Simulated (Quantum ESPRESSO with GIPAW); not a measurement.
# Octahedral tilting in CaTiO3 seen by 43Ca

Starting from the cubic perovskite, neighbouring octahedra are turned by θ about [001] in opposite senses, in all three directions (tilt system a⁰a⁰c⁻). The cell and the cations are held, so the in-plane bonds lengthen as 1/cos θ. GIPAW with PBEsol and plane-wave PAW files from pslibrary 1.0.0 recipes (Ti spn, Ca spn, O n), cutoffs 60 and 576 Ry, a 5×5×5 mesh in every shielding run (Quantum ESPRESSO with GIPAW, a patched development version), without spin-orbit coupling. The atoms are held where the series puts them. The cells were built for this series from an entry of the Crystallography Open Database, taken as a prototype, and need not be stable phases.

One member of the series, CaTiO3 (I4/mcm) at 6 °, as used in the shielding run:

```
Ti Ca O
1.0
     0.00000    3.83000    3.83000
     3.83000    0.00000    3.83000
     3.83000    3.83000    0.00000
Ti Ca O
2 2 6
Cartesian
  0.0000 0.0000 0.0000
  3.8300 3.8300 3.8300
  1.9150 1.9150 1.9150
  5.7450 5.7450 5.7450
  1.9150 4.0313 3.8300
  3.6287 1.9150 3.8300
  3.8300 3.8300 1.9150
  5.7450 3.6287 3.8300
  4.0313 5.7450 3.8300
  3.8300 3.8300 5.7450
```

```csv
angle θ (°),θ² (deg²),mean bond at Ca (Å),σ_iso of Ca (ppm)
0,0.00,2.7082,1149.09
1.5,2.25,2.7084,1148.47
3,9.00,2.7088,1146.64
4.5,20.25,2.7096,?
6,36.00,2.7107,1139.61
7.5,56.25,2.7121,1134.59
9,81.00,2.7139,1128.68
10.5,110.25,2.7160,1121.97
12,144.00,2.7185,1114.50
```

**Task.** Fit σ_iso of Ca against x, the square of the angle in deg²; judge whether a straight line is enough, and predict the withheld row (x = 20.25 deg²).

1. The 8 known rows give Σx = 438.75, Σy = 9083.55, Σx² = 43998.1875 and Σxy = 493358.7375.

2. Slope b = (nΣxy − ΣxΣy)/(nΣx² − (Σx)²) = -0.24164 and intercept a = (Σy − bΣx)/n = 1148.70 ppm.

3. Residuals y − a − bx, in the order of the table: +0.39, +0.32, +0.12, -0.39, -0.51, -0.44, -0.09, +0.60 ppm; r.m.s. 0.39 ppm, R² = 0.999. They bend, and a quadratic term takes most of them away: y = 1149.0535 − 0.2675762 x + 1.93663e-4 x², r.m.s. 0.040 ppm.

4. At x = 20.25 deg², inside the fitted range, the line gives 1143.80 ppm and the parabola 1143.71 ppm.

5. The run gives 1143.66 ppm. The line misses by +0.14 ppm, the parabola by +0.05 ppm; that is within twice the r.m.s. of the parabola. Verdict: a line is not enough; the parabola both fits and predicts better.

Between neighbouring rows of the full table the slope is -2.8 ppm for 10 deg² of θ² at the low end and -2.2 at the high end. Turning by −θ gives the same structure shifted by one cell, so a mean over an element is even in θ: hence the fit against θ². The macroscopic shape term is left out. It is common to all sites of a cell; for a sphere, judged roughly from the xx and yy parts of the valence susceptibility, it lies between 4.3 and 4.9 ppm in these runs.

Wall times in the study that this comes from, which may hold more runs than are used here (PBEsol, CaTiO3, 10 atoms, cutoff 60 Ry), all on 4 MPI ranks of Arm Neoverse V1, shared host:

| program | run | k-mesh | runs | wall time |
| --- | --- | --- | --- | --- |
| Quantum ESPRESSO's pw.x | SCF | 4×4×4 | 9 | 98 s to 3.6 min each |
| Quantum ESPRESSO's pw.x | SCF | 5×5×5 | 9 | 4 to 5.5 min each |
| Quantum ESPRESSO's gipaw.x | NMR shieldings | 5×5×5 | 9 | 16 to 33 min each |

Each time is that of one step. Some steps read the files of earlier runs, which need not all be listed here.

[Logs are printed without paths, hosts, clocks, repeated set-up lines and the standing remarks that a program may print on its own settings, such as how far it seeks lower states.]

[Hosts, paths, dates, database ids (printed as entryN), source tags and the programs' standing remarks are cut or masked in the printed files.]

[This study's Quantum ESPRESSO runs used a patched development version (8.0dev).]
